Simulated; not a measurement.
Entries from a set of simulations; values are calculated unless marked as measured.

```
! title: LuTe (Fm-3m): phonons and vibrational spectra
! method: DFT PBEsol, scalar-relativistic, plane waves, PAW; PAW set soft_1
! program: unnamed code
! settings of one run: cutoff 420 eV, 12×12×12 k-mesh, 4×4×4 q-mesh, Methfessel-Paxton occupations, smearing width 0.2 eV, PAW set soft 1
! cost: 4 runs, 8.5 min in all on 4 threads of Arm Neoverse V2, shared host (the runs of this entry)
! notes: The program’s warnings: eigensolver not converged and vibrations at or below zero. With no gap, or one that is small against the smearing, the frequencies hang on the k mesh and the smearing, most of all near Kohn anomalies. The phonon runs are without spin polarisation, although the cell has an odd electron count. Spin-orbit coupling is left out, which can matter for the heavy elements here. The PAW files were made for PBE and serve the other functionals too. A phonon run warned that its eigensolver left some bands unconverged in a pass. These are harmonic frequencies at zero temperature: [rest of the remark cut]
! space group after relaxation (within 0.01 Å): Fm-3m
! volume per atom: 26.3 Å³
! electronic character: no gap on this mesh
! highest optical mode at the zone centre (no LO-TO term): 153 cm⁻¹
! lowest optical zone-centre mode: 153 cm⁻¹
! lowest mode on the q mesh (acoustic modes at Γ apart): -37.0 cm⁻¹
! highest frequency on the path or at a solved wavevector: 158 cm⁻¹
! imaginary modes on the 4×4×4 q mesh: yes
CELL_PARAMETERS angstrom
0.00000 2.97490 2.97490
2.97490 0.00000 2.97490
2.97490 2.97490 0.00000
ATOMIC_POSITIONS crystal
Lu 0.00000 0.00000 0.00000
Te 0.50000 0.50000 0.50000
```

[Logs are printed without paths, hosts, clocks, repeated set-up lines and the standing remarks that a program may print on its own settings, such as how far it seeks lower states.]

[Hosts, paths, dates, database ids (printed as entryN), source tags and the programs' standing remarks are cut or masked in the printed files.]
